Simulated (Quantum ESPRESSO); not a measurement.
Entries from a set of simulations; values are calculated unless marked as measured.

```
! title: LiF (Griceite): phonons by linear response
! method: DFT LDA, scalar-relativistic, plane waves, PseudoDojo norm-conserving pseudopotentials
! program: Quantum ESPRESSO 7.5
! settings of one run: cutoff 84 Ry, 8×8×8 k-mesh, fixed occupations, response threshold 1.00e-18, field response on, 4×4×4 q-mesh
! notes: These are harmonic frequencies at zero temperature: anharmonic shifts and linewidths and thermal expansion are left out.
! space group after relaxation: Fm-3m
! volume per atom: 7.44 Å³
! gap on the k-mesh: 9.75 eV
! highest optical zone-centre mode (no LO-TO term): 342.9 cm⁻¹
! highest mode moved by the LO-TO term: 671.9 cm⁻¹
! mean high-frequency dielectric constant: 2.11
! largest Born charge in size (third of the trace): 1.04 e
! mean static dielectric constant: 8.12
! q mesh: 4×4×4
! lowest mode on the q mesh (acoustic ones at the zone centre apart): 155.0 cm⁻¹
! zero-point energy per atom: 64.9 meV
! heat capacity at 300 K: 19.7 J/(mol atoms K)
! vibrational entropy at 300 K: 16.4 J/(mol atoms K)
! imaginary modes on the q mesh: none
CELL_PARAMETERS angstrom
-1.95248 0.00000 1.95248
0.00000 1.95248 1.95248
-1.95248 1.95248 0.00000
ATOMIC_POSITIONS crystal
Li 0.00000 0.00000 0.00000
F 0.50000 0.50000 0.50000
```

Wall times in the study that this comes from, which may hold more runs than are used here (LDA, LiF, 2 atoms, k-mesh 8×8×8), on shared hosts:

| program | run | cutoff | q-mesh | hardware | runs | wall time |
| --- | --- | --- | --- | --- | --- | --- |
| Quantum ESPRESSO's pw.x | SCF | 84 Ry | – | 4 MPI ranks of Arm Neoverse V1 | 2 | 1.6 to 1.7 s each |
| Quantum ESPRESSO's pw.x | cell relaxation | 101 Ry | – | 4 MPI ranks of Arm Neoverse V1 | 1 | 10 s |
| Quantum ESPRESSO's ph.x | phonons by linear response | 84 Ry | 4×4×4 | 4 MPI ranks of Arm Neoverse V1 | 1 | 5.2 min |
| Quantum ESPRESSO's q2r.x | real-space force constants | 84 Ry | 4×4×4 | 1 thread of Arm Neoverse V1 | 1 | 0.48 s |
| Quantum ESPRESSO's matdyn.x | phonon dispersion | 84 Ry | 4×4×4 | 1 thread of Arm Neoverse V1 | 3 | 0.47 to 0.49 s each |
| Quantum ESPRESSO's matdyn.x | phonon density of states | 84 Ry | 4×4×4 | 1 thread of Arm Neoverse V1 | 1 | 13 s |
| Quantum ESPRESSO's dynmat.x | zone-centre modes, IR and Raman | 84 Ry | – | 1 thread of Arm Neoverse V1 | 4 | 0.44 to 0.45 s each |

Each time is that of one step. Some steps read the files of earlier runs, which need not all be listed here.

[Host names and launcher messages were left out of these logs when they were recorded.]

[Logs are printed without paths, hosts, clocks, repeated set-up lines and the standing remarks that a program may print on its own settings, such as how far it seeks lower states.]

[Hosts, paths, dates, database ids (printed as entryN), source tags and the programs' standing remarks are cut or masked in the printed files.]
